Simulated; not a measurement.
# Calculated records

## Optical response of a layer of TiBr (model structure)

The cell holds 4 atoms: 2 Br and 2 Ti. Its edges and angles: a = 3.305 Å, b = 3.305 Å, c = 20.790 Å, α = 90.0°, β = 90.0°, γ = 120.0°. All Zr replaced by Ti in a single layer of ZrBr. Vacuum lies along c.

```xyz
4
Lattice="3.3049 0.0000 0.0000 -1.6524 2.8621 0.0000 0.0000 0.0000 20.7900" Properties=species:S:1:pos:R:3
Br    0.0000    0.0000    7.4998
Br    0.0000    1.9081   13.2902
Ti    0.0000    0.0000   11.4883
Ti    0.0000    1.9081    9.3017
```

- method: DFT, PBE, plane-wave PAW, default files, scalar-relativistic, independent-particle optical response without local fields (and 2 further levels or steps)
- program: unnamed code
- settings of one run: response mesh 21×21×1, line width 0.1 eV, carrier damping 0.03 eV, cutoff 420 eV, Fermi-Dirac occupations, smearing width 0.05 eV, geometry relaxed
- cost: 3 runs, 31 s in all on 4 threads of Intel Xeon 6975P-C (Granite Rapids), shared host (the runs of this entry)
- notes: Values taken over the cell’s volume include its vacuum. The program’s warnings: optics band completion and optics on partly filled bands. Bands touch or overlap by little at this level, so the carriers are few and their weight hangs on smearing, mesh and functional. The Fermi-Dirac width of 0.05 eV acts as an electron temperature of 580 K in the carriers’ term. The carriers’ damping of 0.03 eV is typed, not computed; it shapes the response at the lowest energies. The run has no spin polarisation; magnetic order or correlation, untested here, could change the spectrum.
- gap on the path: 0 eV
- strongest absorbance peak: 10.4 eV
- peak absorbance: 23.4 %

At this level (PBE, independent particles) the TiBr sheet is metallic or nearly so and absorbs 4.2 % of green light at normal incidence. In the base run the highest peak of the absorbance, the carriers’ rise at the lowest energies apart, is 23.4 % of normally incident light, at 10.39 eV (E ∥ x, up to 12 eV).

[Logs are printed without paths, hosts, clocks, repeated set-up lines and the standing remarks that a program may print on its own settings, such as how far it seeks lower states.]

[Hosts, paths, dates, database ids (printed as entryN), source tags and the programs' standing remarks are cut or masked in the printed files.]
